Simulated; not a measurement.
# Quasiparticle gap of SiO2 (I2_12_12_1), part 2 of 2

How far does one-shot GW move the LDA gap of SiO2 (I2_12_12_1)?

LDA, then G0W0 on it, plane waves, PAW. Known limits of the many-body steps: finite bands, screening cutoff and k mesh; no spin-orbit coupling in G0W0.

So far. Step 2 (Bands along the symmetry lines): Over mesh and path the gap is 5.383 eV, from k = (0.000, 0.000, 0.450) to k = Γ. The least direct gap found is 5.444 eV, at k = Γ. On the 8×8×8 mesh alone the same run gives 5.386 eV, so that mesh misses an edge of LDA: 5.386 − 5.383 = +0.003 eV.

## (3) One-shot GW

G0W0 replaces the xc potential by a self-energy built once from the orbitals of the start. Levels are corrected in the window of bands that the input names, at points of the mesh.

This step: G0W0 on LDA, plane waves, PAW.

input.yaml reads:

```yaml
crystal:
  lattice:
    - [-2.0577, 2.21005, 7.7862]
    - [2.0577, -2.21005, 7.7862]
    - [2.0577, 2.21005, -7.7862]
  atoms:
    - { symbol: Si, position: [0.5607858693, 0.8107858693, 0.75] }
    - { symbol: Si, position: [0.9392141307, 0.6892141307, 0.25] }
    - { symbol: Si, position: [0.8127630791, 0.0627630791, 0.75] }
    - { symbol: Si, position: [0.6872369209, 0.4372369209, 0.25] }
    - { symbol: O, position: [0.7003955858, 0.3679637432, 0.8114894921] }
    - { symbol: O, position: [0.0564742511, 0.8889060937, 0.6885105079] }
    - { symbol: O, position: [0.7996044142, 0.6110939063, 0.6675681574] }
    - { symbol: O, position: [0.4435257489, 0.1320362568, 0.8324318426] }
    - { symbol: O, position: [0.25, 0.5794193616, 0.3294193616] }
    - { symbol: O, position: [0.75, 0.9205806384, 0.1705806384] }
    - { symbol: O, position: [0.5630635597, 0.75, 0.3130635597] }
    - { symbol: O, position: [0.9369364403, 0.25, 0.1869364403] }
kpoints:
  mp_grid: { grid: [6, 6, 6] }
hamiltonian:
  xc: lda
  pseudopotentials: { kind: paw, source: dft }
scf:
  occupations: { method: fixed }
gw:
  n_empty_bands: 476
  ecut_chi: 130.0
  qp_bands: [v4, c4]
  qp_kpoints: band_edges
  screening: { model: contour_deformation }
```

Launch:

```
dft run input.yaml --threads 16 --pin off --max-ram 92160MiB --backend cuda --events-out ev --progress --plain --runs-dir out --devices 1 --max-vram 157GiB
```

Numbers of over 12 decimals in the logs are rounded to 6 here.

Log:

```text
GPUs: using 1 of 1 available (devices: 1).
[...]
Crystal: 12 atoms, lattice volume = 141.635 Å³
Basis set: ecut = 930 eV, 9103 PW (Γ)
Bands: 44, of which v1, the nominal top of the filled ones, is band 32 counted from 1 (31 counted from 0)
Symmetry: 4 space group operations
[...]
k-points: 46 of 216 (time reversal used)
[...]
SCF iter   1: F=—  HF=-6894.957013 eV  |F-HF|=—  |Δ(HF+E_count)|=         —  Δρ=1.27e-1  dr2=1.98e1  ethr=3.10e-3  ⟨swp⟩=5.4  Hψ=9204  notcnv=0  defer=404
[...]
SCF iter   9: F=-6888.803025 eV  HF=-6888.803025 eV  |F-HF|=4.41e-9  |Δ(HF+E_count)|=   2.84e-7  Δρ=4.66e-6  dr2=2.63e-8  ethr=1.56e-10  ⟨swp⟩=17.6  Hψ=12192  notcnv=0
SCF 1 converged in 9 iterations: F = -6888.803025 eV  dr2 = 2.63e-8
[...]
NSCF: frozen V_eff on 46 k-points, pencils in batches of 32, up to order 176
the band table was solved once the SCF had ended and its energy, with any forces and stress, was formed, with the checks that follow a solve (9349 applications of the Hamiltonian). They found nothing against the state; the energy, forces and stress were not computed again (output.eigenvalues in the input reference)
[...]
NSCF: frozen V_eff on 46 k-points
G₀W₀ screening: q 1/46
[... further progress lines ...]
[...]
SCF converged after 9 iterations
[...]
38    36     11.4381    -7.8111    -4.2978   -14.0583  0.8465    13.4140    13.3876  root
    39    29      2.4093   -26.3361     4.2978   -20.4732  0.7988     0.8222     0.8443  root
    39    30      2.5137   -26.3019     4.3282   -20.4026  0.7985     0.9202     0.9427  root
    39    31      2.6380   -26.4365     4.2825   -20.6155  0.7990     1.0785     1.0995  root
    39    32      2.7096   -26.6300     4.2880   -20.8213  0.7994     1.1686     1.1889  root
    39    33      8.6756    -9.2752    -3.6582   -14.5534  0.8523    10.3102    10.2956  root
    39    34     10.0509    -8.8051    -3.8110   -14.3220  0.8495    11.7745    11.7567  root
    39    35     10.1714    -8.2749    -3.9336   -14.0664  0.8447    12.0517    12.0292  root
    39    36     10.6925    -7.1050    -3.9342   -12.8239  0.8518    12.4971    12.4772  root
    40    29      2.3769   -26.3354     4.3201   -20.4456  0.7984     0.7848     0.8072  root
    40    30      2.4879   -26.2739     4.3168   -20.3896  0.7986     0.8981     0.9204  root
    40    31      2.5880   -26.3359     4.2747   -20.5151  0.7990     1.0205     1.0419  root
    40    32      2.7316   -26.6550     4.2860   -20.8523  0.7994     1.1949     1.2150  root
    40    33      9.1175    -9.3762    -3.7494   -14.8187  0.8492    10.8275    10.8106  root
    40    34     10.1028    -9.4292    -3.8210   -14.9874  0.8477    11.8584    11.8400  root
    40    35     10.2169    -8.4955    -3.9374   -14.3056  0.8436    12.1126    12.0896  root
    40    36     10.7620    -7.1175    -3.9615   -12.8763  0.8513    12.5795    12.5592  root
    41    29      2.3191   -26.2525     4.2871   -20.3999  0.7990     0.7315     0.7536  root
    41    30      2.5616   -26.3686     4.2786   -20.5403  0.7993     0.9906     1.0120  root
    41    31      2.6009   -26.4347     4.2814   -20.6107  0.7994     1.0372     1.0583  root
    41    32      2.6300   -26.4449     4.3273   -20.5748  0.7983     1.0657     1.0872  root
    41    33      9.2473    -9.4253    -3.7297   -14.8452  0.8487    10.9545    10.9375  root
    41    34     10.0031    -9.3102    -3.8869   -14.9879  0.8468    11.8137    11.7939  root
    41    35     10.4233    -7.8533    -3.9347   -13.5773  0.8474    12.2336    12.2127  root
    41    36     10.6981    -7.1456    -3.9642   -12.8847  0.8522    12.4927    12.4730  root
    42    29      2.2226   -26.1754     4.3526   -20.2321  0.7976     0.6083     0.6319  root
    42    30      2.4242   -26.2792     4.3086   -20.4076  0.7987     0.8390     0.8612  root
    42    31      2.5479   -26.1914     4.2612   -20.3758  0.7991     0.9718     0.9935  root
    42    32      2.7394   -26.7105     4.2894   -20.9111  0.7992     1.2095     1.2294  root
    42    33      9.7188    -9.6282    -3.9854   -15.4497  0.8446    11.5763    11.5548  root
    42    34     10.3648    -9.0697    -3.9414   -14.9184  0.8402    12.2965    12.2720  root
    42    35     10.7262    -9.8324    -3.9638   -15.6465  0.8428    12.5989    12.5765  root
    42    36     11.1127    -7.4245    -4.0484   -13.3399  0.8476    13.0027    12.9797  root
    43    29      2.3394   -26.3855     4.2935   -20.5428  0.7987     0.7686     0.7902  root
    43    30      2.5410   -26.3767     4.2966   -20.5258  0.7992     0.9652     0.9868  root
    43    31      2.5770   -26.3493     4.2903   -20.5104  0.7987     1.0070     1.0286  root
    43    32      2.6619   -26.5282     4.3036   -20.6904  0.7990     1.1068     1.1277  root
    43    33      9.5293    -9.4404    -3.8129   -14.9959  0.8468    11.2905    11.2718  root
    43    34     10.1096    -9.3769    -3.9326   -15.1365  0.8458    11.9575    11.9366  root
    43    35     10.5517    -8.3307    -3.9463   -14.0920  0.8454    12.3885    12.3667  root
[...]
44    33     10.2103    -9.3504    -3.9121   -15.0543  0.8441    12.0232    12.0020  root
    44    34     10.4378    -9.1719    -4.1201   -15.1933  0.8448    12.3628    12.3391  root
    44    35     10.7932    -6.9000    -3.9619   -12.5764  0.8527    12.5266    12.5077  root
    44    36     11.2838    -8.1677    -4.0942   -14.1252  0.8436    13.1715    13.1471  root
    45    29      2.4069   -26.3479     4.3001   -20.4816  0.7989     0.8186     0.8407  root
    45    30      2.5587   -26.4063     4.3382   -20.5060  0.7984     0.9745     0.9966  root
    45    31      2.5795   -26.2980     4.2697   -20.4799  0.7990     1.0096     1.0311  root
    45    32      2.7295   -26.6521     4.2833   -20.8523  0.7995     1.1928     1.2129  root
    45    33      8.9875    -9.3291    -3.6817   -14.6728  0.8497    10.6656    10.6495  root
    45    34      9.7200    -9.4584    -3.7435   -14.8838  0.8500    11.4183    11.4019  root
    45    35     10.1197    -8.2922    -3.9130   -14.0561  0.8451    11.9927    11.9706  root
    45    36     10.5926    -7.0757    -3.9152   -12.7643  0.8524    12.3854    12.3660  root
```

Wall time 5.1 min (1 × NVIDIA GB200 with 16 threads of Arm Neoverse V2, shared host); peak memory 7.3 GiB; 14 min of CPU time.

This step gave:

* bands summed: 508
* RPA ε∞ on this mesh (eigenvalues): 2.326, 2.586, 2.647
* plane waves in the screening matrix: 477
* q-points in the mesh: 216
* G0W0 gap over the corrected points: 8.480 eV
* k of the valence top: 0, 0, -0.5
* k of the conduction bottom: 0, 0, 0
* starting gap on the mesh: 5.408 eV
* Z at the valence top: 0.7985
* Z at the conduction bottom: 0.8561
* least direct G0W0 gap over the corrected points: 8.541 eV

Over all 46 irreducible mesh points the G0W0 gap is 8.480 eV, from k = (0.000, 0.000, -0.500) to k = Γ. The LDA gap of this run on the mesh is 5.408 eV. The two states that bound the G0W0 gap lie that far apart at the start, so the correction of the gap is 8.480 − 5.408 = +3.072 eV. The start of this run differs from the step before in mesh (8×8×8 and 6×6×6), files (soft_2 PAW and hard PAW) and plane-wave cutoff (420 eV and 930 eV).

Labels follow the order of the start: v1 is the top filled band, c1 the lowest empty one; levels that stay degenerate share a row, the window can cut a multiplet, doubted levels are not marked in this list, bands outside the window were not corrected, and the list may be a part of the corrected levels. Levels before and after the correction, in eV, zero at the valence-band top of each column:

```csv
,conduction bottom,valence top
Kohn-Sham,5.41,0.00
G0W0,8.48,0.00
```

```csv
,level,occupation,energy (eV)
Kohn-Sham,Γ v3,2,-0.190
Kohn-Sham,Γ v2,2,-0.155
Kohn-Sham,Γ v1,2,-0.046
Kohn-Sham,Γ c1,0,5.408
Kohn-Sham,Γ c2,0,7.539
Kohn-Sham,Γ c3,0,7.622
Kohn-Sham,(0 0 -0.5) v3,2,-0.199
Kohn-Sham,(0 0 -0.5) v2,2,-0.038
Kohn-Sham,(0 0 -0.5) v1,2,0.000
Kohn-Sham,(0 0 -0.5) c1,0,8.284
Kohn-Sham,(0 0 -0.5) c2,0,8.328
Kohn-Sham,(0 0 -0.5) c3,0,9.265
G0W0,Γ v3,2,-0.250
G0W0,Γ v2,2,-0.179
G0W0,Γ v1,2,-0.061
G0W0,Γ c1,0,8.480
G0W0,Γ c2,0,10.720
G0W0,Γ c3,0,11.018
G0W0,(0 0 -0.5) v3,2,-0.225
G0W0,(0 0 -0.5) v2,2,-0.043
G0W0,(0 0 -0.5) v1,2,0.000
G0W0,(0 0 -0.5) c1,0,11.756
G0W0,(0 0 -0.5) c2,0,11.781
G0W0,(0 0 -0.5) c3,0,12.862
```

The parts of the quasiparticle energy for the two states that bound the G0W0 gap, in eV on the run's own scale (QP = start + Σx + Σc − Vxc, with Σc at the quasiparticle energy):

```csv
edge,k,band,start,Σx,Σc,Vxc,Z,QP
valence top,"(0.000, 0.000, -0.500)",32,2.755,−26.743,4.305,−20.930,0.798,1.247
conduction bottom,Γ,33,8.162,−8.931,−3.659,−14.154,0.856,9.727
```

## (4) Side by side

Each gap is the least one over the points named; times are wall times on shared hosts, not benchmarks. A G0W0 time includes the run's own self-consistent start.

```csv
level,mesh,"files, cutoff","bands summed, screening",points,gap (eV),valence top,conduction bottom,least direct gap (eV),time
LDA,8×8×8,"soft_2 PAW, 420 eV",-,mesh and path,5.383,"(0.000, 0.000, 0.450)",Γ,5.444,2 s
G0W0@LDA,6×6×6,"hard PAW, 930 eV","508, 130 eV",all 46 irreducible mesh points,8.480,"(0.000, 0.000, -0.500)",Γ,8.541,5.1 min
```

## (5) Results

```json
{"LDA gap over mesh and path": "5.383 eV, from k = (0.000, 0.000, 0.450) to k = Γ", "G0W0@LDA gap over all 46 irreducible mesh points": "8.480 eV, from k = (0.000, 0.000, -0.500) to k = Γ", "GW settings": "6×6×6 mesh, 476 empty bands, screening to 130 eV, hard PAW files", "known limits": "finite bands, screening cutoff and k mesh; no spin-orbit coupling in G0W0"}
```

In words: Over all 46 irreducible mesh points the G0W0 gap is 8.480 eV, from k = (0.000, 0.000, -0.500) to k = Γ. The LDA gap of this run on the mesh is 5.408 eV. The two states that bound the G0W0 gap lie that far apart at the start, so the correction of the gap is 8.480 − 5.408 = +3.072 eV. The valence state moves by 1.247 − 2.755 = −1.508 eV and the conduction state by 9.727 − 8.162 = +1.565 eV, on the run's own scale; how far single levels stand from their limit in bands is not shown. Over mesh and path, LDA puts the valence top at k = (0.000, 0.000, 0.450), where no G0W0 correction was computed. The G0W0 gap over the whole zone is therefore not known from this run; at its settings it can only be equal to or under the 8.480 eV found, and no correction is carried over from another point. For the start itself the gap is 5.383 eV over mesh and path and 5.408 eV on the mesh of the G0W0 run, in runs that differ in mesh (8×8×8 and 6×6×6), files (soft_2 PAW and hard PAW) and plane-wave cutoff (420 eV and 930 eV). No second run with other bands and screening cutoff is shown, so the distance to the basis limit is not known. The G0W0 runs are scalar-relativistic. No pair of G0W0 runs that differ in the mesh alone is shown (6×6×6 is a supercell whose nearest images lie 25 Å apart), so the error from the mesh is not known here. G0W0 is shown with one set of atomic data (hard PAW), so the error from the files is not known here.

[Paths, hosts, dates, memory and timing lines, banners, echoed tables and standing remarks are left out of the program output.]

[Logs are printed without paths, hosts, clocks, repeated set-up lines and the standing remarks that a program may print on its own settings, such as how far it seeks lower states.]

[Runs of the session that timed out or met a known fault of the program may be left out.]

[Cells called generated may have been cut or substituted from an entry of the Crystallography Open Database or the Materials Project.]

[Hosts, paths, dates, database ids (printed as entryN), source tags and the programs' standing remarks are cut or masked in the printed files.]

[Where an RPA ε∞ is given, it is that of the G0W0 mesh and is not shown converged in it. Names of k-points follow the symmetry that the program found, which can be lower than the space group named. Band edges on a path are those of the sampled points; other points can move an edge, and change direct to indirect where valleys lie close.]

[Hybrid gaps are those of their k-mesh and are not shown converged in it.]
